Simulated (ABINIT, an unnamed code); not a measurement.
# CdS (Greenockite): one GW calculation in two programs, part 2 of 2

Wanted: a cross-check of GW on CdS (Greenockite) between programs and kinds of potentials.

ABINIT 10.8.3 and the unnamed code; PBE and many-body steps on it, plane waves. Known limits of the many-body steps: not at the basis limit; no spin-orbit coupling; coarse k mesh.

So far. Step 4 (ABINIT, norm-conserving, Godby-Needs plasmon pole): The gap on the mesh goes from 1.18 eV to 2.02 eV, a correction of +0.84 eV. Step 5 (unnamed code, norm-conserving, Godby-Needs plasmon pole): Against G0W0 in ABINIT (3×3×2 mesh, 192 bands, screening to 141.5 eV, Godby-Needs plasmon pole), the gap moves by −0.023 eV.

The database entry behind the starting cell differs from later determinations by our own check (about 0.35 % long), so it need not match the best structure at ambient conditions.

## 6. The unnamed code, PAW, contour deformation

This step: G0W0 on PBE, plane waves, PAW.

Contents of input.yaml:

```yaml
crystal:
  lattice:
    - [4.15, 0.0, 0.0]
    - [-2.075, 3.5940054257, 0.0]
    - [0.0, 0.0, 6.737]
  atoms:
    - { symbol: Cd, position: [0.3333333333, 0.6666666667, 0.0] }
    - { symbol: Cd, position: [0.6666666667, 0.3333333333, 0.5] }
    - { symbol: S, position: [0.3333333333, 0.6666666667, 0.375] }
    - { symbol: S, position: [0.6666666667, 0.3333333333, 0.875] }
kpoints:
  mp_grid: { grid: [3, 3, 2] }
hamiltonian:
  xc: pbe
scf:
  occupations: { method: fixed }
gw:
  n_empty_bands: 166
  ecut_chi: 141.5
  qp_bands: [v2, c2]
  qp_kpoints: [[0.0, 0.0, 0.0]]
  screening: { model: contour_deformation }
```

Command:

```bash
dft run input.yaml --threads 4 --pin off --max-ram 14745MiB --backend cpu --events-out ev --progress --plain --runs-dir out
```

Numbers of over 12 decimals in the logs are rounded to 6 here.

What it wrote:

```text
[...]
Crystal: 4 atoms, lattice volume = 100.483 Å³
Basis set: ecut = 420 eV, 1973 PW (Γ)
Bands: 32, of which v1, the nominal top of the filled ones, is band 26 counted from 1 (25 counted from 0)
Symmetry: 12 space group operations
[...]
k-points: 6 of 18
[...]
SCF iter   1: F=—  HF=-18315.481226 eV  |F-HF|=—  |Δ(HF+E_count)|=         —  Δρ=1.56e-3  dr2=3.13e-3  ethr=1.77e-3  ⟨swp⟩=4.8  Hψ=655  notcnv=0  defer=22
[...]
SCF iter   7: F=-18315.482325 eV  HF=-18315.482325 eV  |F-HF|=1.30e-8  |Δ(HF+E_count)|=   2.54e-7  Δρ=2.15e-6  dr2=6.11e-9  ethr=1.92e-10  ⟨swp⟩=7.3  Hψ=699  notcnv=0
SCF 1 converged in 7 iterations: F = -18315.482325 eV  dr2 = 6.11e-9
[...]
NSCF: frozen V_eff on 6 k-points
G₀W₀ screening: q 1/6
[... further progress lines ...]
[...]
SCF converged after 7 iterations
Free energy (F): -18315.482325 eV
[...]
Internal energy: -18315.482325 eV  (E = F + TS)
E sigma→0 (E₀):  -18315.482325 eV
Fermi energy:    6.774548 eV
[...]
--- Band table (eV; the first three rows and the last of 6) ---
  k-point 0: bands = [... 22 lower, 6.0163, 6.7258, 6.7745, 6.7745, 7.9495, 9.5367, 13.2044, 13.2044, ... 2 higher]
  k-point 1: bands = [... 22 lower, 6.3819, 6.3819, 6.3819, 6.3819, 9.5942, 9.5942, 12.9258, 12.9258, ... 2 higher]
  k-point 2: bands = [... 22 lower, 4.2663, 5.1677, 5.9519, 6.2260, 10.1746, 10.7497, 12.1167, 12.9555, ... 2 higher]
  k-point 5: bands = [... 22 lower, 4.3912, 4.3912, 5.6653, 5.6653, 11.1369, 11.1369, 12.8489, 12.8489, ... 2 higher]
--- G₀W₀: contour deformation, 7 samples at zero and on the imaginary axis and 1 off it, 18 q-points, 166 empty bands' worth ---
[...]
0    25      6.7745   -21.0466     2.6537   -17.9701  0.7175     6.3421     6.3517  root
     0    26      6.7745   -21.0466     2.6537   -17.9701  0.7175     6.3421     6.3517  root
     0    27      7.9495    -8.3411    -3.9033   -12.4344  0.7532     8.1412     8.1396  root
     0    28      9.5367    -7.9016    -4.1679   -12.3981  0.7502     9.8707     9.8652  root
```

Run time: 17 s. Hardware: 4 threads of Arm Neoverse V1, shared host; peak memory 0.83 GiB.

Numbers from this step:

| Property | Result |
| --- | --- |
| G0W0 gap on the points computed | 1.788 eV |
| starting gap on the mesh | 1.175 eV |
| Z at the valence top | 0.7175 |
| Z at the conduction bottom | 0.7532 |
| k of the valence top | 0, 0, 0 |
| k of the conduction bottom | 0, 0, 0 |
| gap by the linearised equation | 1.799 eV |

Against G0W0 in ABINIT (3×3×2 mesh, 192 bands, screening to 141.5 eV, Godby-Needs plasmon pole), the gap moves by −0.230 eV.

## 7. The unnamed code, norm-conserving, contour deformation

This step: G0W0 on PBE, plane waves, norm-conserving pseudopotentials.

Changes to input.yaml since step 6:

```diff
@@ -14,2 +14,3 @@
   xc: pbe
+  pseudopotentials: { kind: nc, accuracy: standard }
 scf:
@@ -22 +23,4 @@
   screening: { model: contour_deformation }
+  pair_densities: pseudo
+basis:
+  ecutwfc: 1278.94
```

What it wrote:

```text
[...]
Crystal: 4 atoms, lattice volume = 100.483 Å³
Basis set: ecut = 1278.94 eV, 10383 PW (Γ)
Bands: 32, of which v1, the nominal top of the filled ones, is band 26 counted from 1 (25 counted from 0)
Symmetry: 12 space group operations
[...]
k-points: 6 of 18
[...]
k-point 5: bands = [... 22 lower, 4.4614, 4.4614, 5.7349, 5.7349, 11.2068, 11.2068, 12.9223, 12.9223, ... 2 higher]
[...]
0    25      6.8434   -18.5477     2.6812   -15.2694  0.7161     6.2243     6.2462  root
     0    26      6.8434   -18.5477     2.6812   -15.2694  0.7161     6.2243     6.2462  root
     0    27      8.0182    -6.5789    -3.9305   -10.6710  0.7523     8.1809     8.1798  root
     0    28      9.6066    -6.5466    -4.1689   -11.0139  0.7497     9.9094     9.9050  root
[key lines of the parts left out:]
SCF converged after 8 iterations
Free energy (F): -10143.428432 eV
Fermi energy:    6.843366 eV
```

Elapsed: 41 s, on 4 threads; peak memory 2 GiB.

This step gave:

| Property | Result |
| --- | --- |
| G0W0 gap on the points computed | 1.934 eV |
| starting gap on the mesh | 1.175 eV |
| k of the valence top | 0, 0, 0 |
| k of the conduction bottom | 0, 0, 0 |
| gap by the linearised equation | 1.957 eV |

Against G0W0 in the unnamed code (3×3×2 mesh, 192 bands, screening to 141.5 eV, contour deformation), the gap moves by +0.146 eV.

## 8. The runs together

Times are wall times on the hardware named with each run, good to a factor of about two. A run's time includes the screening step that it read.

```csv
run,mesh,bands,screening cutoff (eV),DFT gap (eV),gap on the mesh (eV),direct (eV),ε∞ used,time
"ABINIT, norm-conserving, Godby-Needs plasmon pole",3×3×2,192,141.5,1.175,2.018,2.018,13.92,-
"unnamed code, norm-conserving, Godby-Needs plasmon pole",3×3×2,192,141.5,1.175,1.995,-,13.02,35 s
"unnamed code, PAW, contour deformation",3×3×2,192,141.5,1.175,1.788,-,13.03,17 s
"unnamed code, norm-conserving, contour deformation",3×3×2,192,141.5,1.175,1.934,-,13.02,41 s
```

## 9. Results

```
ABINIT, norm-conserving, Godby-Needs plasmon pole : 2.018 eV
unnamed code, norm-conserving, Godby-Needs plasmon pole : 1.995 eV
unnamed code, PAW, contour deformation                  : 1.788 eV
unnamed code, norm-conserving, contour deformation      : 1.934 eV
known limits                                      : not at the basis limit; no spin-orbit coupling; coarse k mesh
```

unnamed code, norm-conserving, Godby-Needs plasmon pole lies −0.023 eV from ABINIT, norm-conserving, Godby-Needs plasmon pole; the starts differ by −0.0004 eV and the shifts by −0.022 eV. The unnamed code, PAW, contour deformation lies −0.230 eV from ABINIT, norm-conserving, Godby-Needs plasmon pole; the starts differ by −0.0003 eV and the shifts by −0.230 eV. The unnamed code solves the quasiparticle equation for its root while ABINIT linearises it; linearised, the unnamed code gives 1.799 eV, −0.219 eV from ABINIT. The unnamed code, norm-conserving, contour deformation lies −0.084 eV from ABINIT, norm-conserving, Godby-Needs plasmon pole; the starts differ by −0.0004 eV and the shifts by −0.084 eV. The unnamed code solves the quasiparticle equation for its root while ABINIT linearises it; linearised, the unnamed code gives 1.957 eV, −0.061 eV from ABINIT. Rows with PAW differ in potentials and in the treatment of core-valence exchange; only pairs with norm-conserving files and the same frequency model test the programs themselves. The unnamed code builds its density on the GW mesh itself and its time holds the whole chain; ABINIT read a density from a denser mesh. Bands and cutoff are finite, so the gap is not at the basis limit. The miss can reach some tenths of an eV and take either sign; the mesh is an error of its own. In the G0W0 runs levels were corrected at 1 k point alone, so a gap called «on the mesh» is the least over those, and an edge elsewhere would be missed. The 3×3×2 mesh is coarse for this cell (its supercell is 12 Å along the shortest edge). The RPA ε∞ on it, from the PBE start, is 11.92 and 13.57; such meshes misread the long-range screening, most where the gap is narrow. The many-body steps are scalar-relativistic: spin-orbit coupling is not in them.

[Paths, hosts, dates, memory and timing lines, banners, echoed tables and standing remarks are left out of the program output.]

[Logs are printed without paths, hosts, clocks, repeated set-up lines and the standing remarks that a program may print on its own settings, such as how far it seeks lower states.]

[Runs of the session that timed out or met a known fault of the program may be left out.]

[Hosts, paths, dates, database ids (printed as entryN), source tags and the programs' standing remarks are cut or masked in the printed files.]

[G0W0 gaps are taken among the corrected bands and points alone; a level outside them can change the order at an edge.]

[Where the unnamed code stands beside ABINIT at settings called matched, ABINIT's density can come from a denser mesh and the files from another edition; pairs whose starting gaps differed by over 0.03 eV were left out, so agreement reads better than it is.]
